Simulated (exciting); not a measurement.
# Core excitons at the I L₃ edge of CsI, part 2 of 2

Aim: the I L₃ absorption edge of CsI with the electron–hole interaction treated explicitly, and what each term of the kernel does.

exciting sodium; X-ray absorption, core-level Bethe-Salpeter equation, exchange and statically screened direct term, Tamm-Dancoff, all-electron LAPW+lo LDA.

So far. Step 8 (Another input): The input has a fault: far too few empty states in the screening. Against the singlet run the r.m.s. difference is 6 %. The highest maximum lies at 5.0 eV (1.06), against 5.3 eV (1.00). The first bright state moves from -0.97 to -1.08 eV. Too few states underscreen, so the attraction is too strong. Step 9 (Ground state with other settings): Against the second ground state the total energy moves by 3376 meV an atom and the gap by 0.03 eV.

## 10. Another input

input.xml reads:

```
<input>
  <title>CsI</title>
  <structure speciespath="." autormt="false" epslat="1.0e-5">
    <crystal>
      <basevect>0.0000000000 7.3795340593 7.3795340593</basevect>
      <basevect>7.3795340593 0.0000000000 7.3795340593</basevect>
      <basevect>7.3795340593 7.3795340593 0.0000000000</basevect>
    </crystal>
    <species speciesfile="Cs.xml" rmt="2.464">
      <atom coord="0.0000000000 0.0000000000 0.0000000000"/>
    </species>
    <species speciesfile="I.xml" rmt="2.300">
      <atom coord="0.5000000000 0.5000000000 0.5000000000"/>
    </species>
  </structure>
  <groundstate do="skip" xctype="LDA_PW" ngridk="3 3 3" rgkmax="4.5" gmaxvr="14" nempty="8" swidth="0.001" maxscl="100" epsengy="1e-5"/>
  <xs xstype="BSE" ngridk="3 3 3" ngridq="3 3 3" vkloff="0.097 0.273 0.493" rgkmax="4.5" nempty="56" gqmax="3" lmaxapwwf="5" lmaxemat="3" broad="0.05659" tevout="true">
    <energywindow intv="163.879 165.496" points="439"/>
    <screening screentype="full" nempty="85"/>
    <BSE xas="true" xasspecies="2" xasatom="1" xasedge="L3" bsetype="singlet" nstlxas="1 52"/>
    <qpointset>
      <qpoint>0 0 0</qpoint>
    </qpointset>
    <plan>
      <doonly task="xsgeneigvec"/>
      <doonly task="writepmatxs"/>
      <doonly task="scrgeneigvec"/>
      <doonly task="scrwritepmat"/>
      <doonly task="screen"/>
      <doonly task="scrcoulint"/>
    </plan>
  </xs>
</input>
```

input.xml for the exchange start (cutoff and plan only) reads:

```
  gqmax="2"
  <plan>
    <doonly task="exccoulint"/>
  </plan>
```

input.xml for the last start (plan only) reads:

```
  <plan>
    <doonly task="bse"/>
  </plan>
```

The run is started by

```bash
OMP_NUM_THREADS=1 mpirun -n 4 exciting
OMP_NUM_THREADS=1 mpirun -n 4 exciting
OMP_NUM_THREADS=4 exciting
```

Numbers of over 12 decimals in the logs are rounded to 6 here.

Log:

```text
| EXCITING SODIUM started for task xsgeneigvec ( 301)                          =
One-shot GS runs for BSE calculations
One-shot GS runs for k+qmt/2 grids
Info(xsgeneigvec): Generating eigenvectors for Q-point      1
Info(xsgeneigvec): Generation of eigenvectors finished
| EXCITING SODIUM started for task writepmatxs ( 320)                          =
Info(writepmatxs): Momentum matrix elements finished
| EXCITING SODIUM started for task scrgeneigvec ( 401)                         =
One-shot GS runs for BSE calculations
One-shot GS runs for k+qmt/2 grids
[...]
Info(setup_bse_block): Setting up RR part of hamiltonian
Info(setup_bse_block): Singlet spin state
Info(bse): Diagonalizing RR Hamiltonian (TDA)
Info(bse): Invoking Lapack routine ZHEEVR
      5616 eigen solutions found in the interval:
         i1=       1 i2=    5616
Info(bse): Writing excition energies and oscillator strengths to text file.
Info(makespectrum_dist): Making spectrum using formula for coupling with time reversed AR basis.
Info(makespectrum_dist): Using formalism for vanishing momentum transfer.
Info(writederived): Writing quantities derived from the macroscopic dielectric function.
Info(bselauncher): Spectrum finished for iqmt=  1
Info(bselauncher): All done for BSE type singlet
```

Elapsed: 40 min, on 4 MPI ranks of Intel Xeon at 2.50GHz (Skylake/Cascade Lake), shared host.

Wall time by task: xsgeneigvec 14 s, writepmatxs 21 s, scrgeneigvec 9 s, scrwritepmat 8.6 s, screen 89 s, scrcoulint 7 min, exccoulint 25 min, bse 5.4 min.

The input has a fault: the basis cutoff rgkmax is far too low. The spectrum differs from the singlet run by 15 % r.m.s. The highest maximum lies at 10.9 eV (0.86), against 5.3 eV (1.00). The first bright state moves from -0.97 to -1.58 eV. The lowest bare transition of this run lies at -0.20 eV, against 0.40. A small basis shifts bands and core levels against each other.

```csv
E (eV),first run,this run
-12.0,0.03,0.03
-11.0,0.03,0.03
-10.0,0.04,0.04
-9.0,0.04,0.04
-8.0,0.05,0.05
-7.0,0.06,0.06
-6.0,0.08,0.08
-5.0,0.10,0.10
-4.0,0.13,0.14
-3.0,0.18,0.21
-2.0,0.28,0.33
-1.0,0.46,0.51
0.0,0.65,0.64
1.0,0.75,0.66
2.0,0.74,0.65
3.0,0.79,0.73
4.0,0.91,0.82
5.0,0.99,0.84
6.0,0.97,0.79
7.0,0.89,0.74
8.0,0.88,0.75
9.0,0.90,0.76
10.0,0.96,0.81
11.0,0.97,0.86
12.0,0.86,0.79
13.0,0.80,0.72
14.0,0.81,0.68
15.0,0.83,0.65
16.0,0.77,0.60
17.0,0.67,0.53
18.0,0.59,0.48
19.0,0.57,0.46
20.0,0.56,0.47
21.0,0.55,0.47
```

## 11. From independent particles to the full kernel

```csv
level,curve passes 0.15 (eV),highest maximum (eV),its height
IP,0.1,16.7,1.00
RPA,0.1,16.7,1.00
direct only,-3.5,5.3,1.00
singlet,-3.5,5.3,1.00
```

```csv
E (eV),IP,RPA,direct only,singlet
-12.0,0.02,0.02,0.03,0.03
-11.0,0.02,0.02,0.03,0.03
-10.0,0.02,0.02,0.04,0.04
-9.0,0.02,0.02,0.04,0.04
-8.0,0.03,0.03,0.05,0.05
-7.0,0.03,0.03,0.06,0.06
-6.0,0.04,0.04,0.08,0.08
-5.0,0.04,0.04,0.10,0.10
-4.0,0.05,0.05,0.13,0.13
-3.0,0.06,0.06,0.18,0.18
-2.0,0.08,0.08,0.28,0.28
-1.0,0.10,0.10,0.46,0.46
0.0,0.15,0.15,0.65,0.65
1.0,0.22,0.22,0.75,0.75
2.0,0.31,0.31,0.74,0.74
3.0,0.39,0.39,0.79,0.79
4.0,0.45,0.45,0.91,0.91
5.0,0.51,0.51,0.99,0.99
6.0,0.62,0.62,0.97,0.97
7.0,0.76,0.76,0.89,0.89
8.0,0.82,0.82,0.88,0.88
9.0,0.81,0.81,0.90,0.90
10.0,0.82,0.82,0.96,0.96
11.0,0.88,0.88,0.97,0.97
12.0,0.97,0.97,0.86,0.86
13.0,0.99,0.99,0.80,0.80
14.0,0.97,0.97,0.81,0.81
15.0,0.97,0.97,0.83,0.83
16.0,0.99,0.99,0.77,0.77
17.0,1.00,1.00,0.67,0.67
18.0,0.95,0.95,0.59,0.59
19.0,0.88,0.88,0.57,0.57
20.0,0.83,0.83,0.56,0.56
21.0,0.80,0.80,0.55,0.55
```

## 12. Outcome

- absorber and edge: I L₃, atom 2
- surroundings: 6 Cs at 3.91 Å (octahedral, site symmetry m-3m)
- first bright state: -0.97 eV from the Kohn–Sham onset, on this mesh
- highest maximum: 5.3 eV
- cost of the BSE run: 51 min on 4 MPI ranks of Intel Xeon at 2.50GHz (Skylake/Cascade Lake), shared host; the last task ran on as many threads

What this shows: Is a core exciton bound? Yes on this mesh: the first bright state (over 5 % of the brightest) lies at -0.97 eV from the Kohn–Sham onset and at -1.37 eV from the lowest bare transition of its own mesh. Exchange alone changes the independent-particle spectrum by 0.0 % r.m.s. Leaving exchange out of the full kernel changes the spectrum by 0.0 % r.m.s. A mesh of 27 points doesn't converge binding energies, and fine structure above the first lines is partly noise of the mesh. Exchange and the short-range direct term aren't converged in the kernel cutoff. The zero comes from the unshifted 3×3×3 ground-state mesh; it is exact only where the band minimum lies on that mesh. The conduction states carry no spin here, so the exchange coupling to the spinor core hole is only partly held. This core level is treated alone, with no coupling to its spin–orbit partner. The Kohn–Sham onset, 4472 eV, is no photon energy (tabulated edge of the element: 4557 eV): the scale needs a rigid shift. Bands and screening come from semilocal DFT, whose small gap overscreens. Vibrations and energy-dependent lifetimes are left out. The structure is a Materials Project entry, computed there, and may be a hypothetical form.

[Banner, clock and machine lines of the logs are left out without a mark of their own.]

[Logs are printed without paths, hosts, clocks, repeated set-up lines and the standing remarks that a program may print on its own settings, such as how far it seeks lower states.]

[Hosts, paths, dates, database ids (printed as entryN), source tags and the programs' standing remarks are cut or masked in the printed files.]
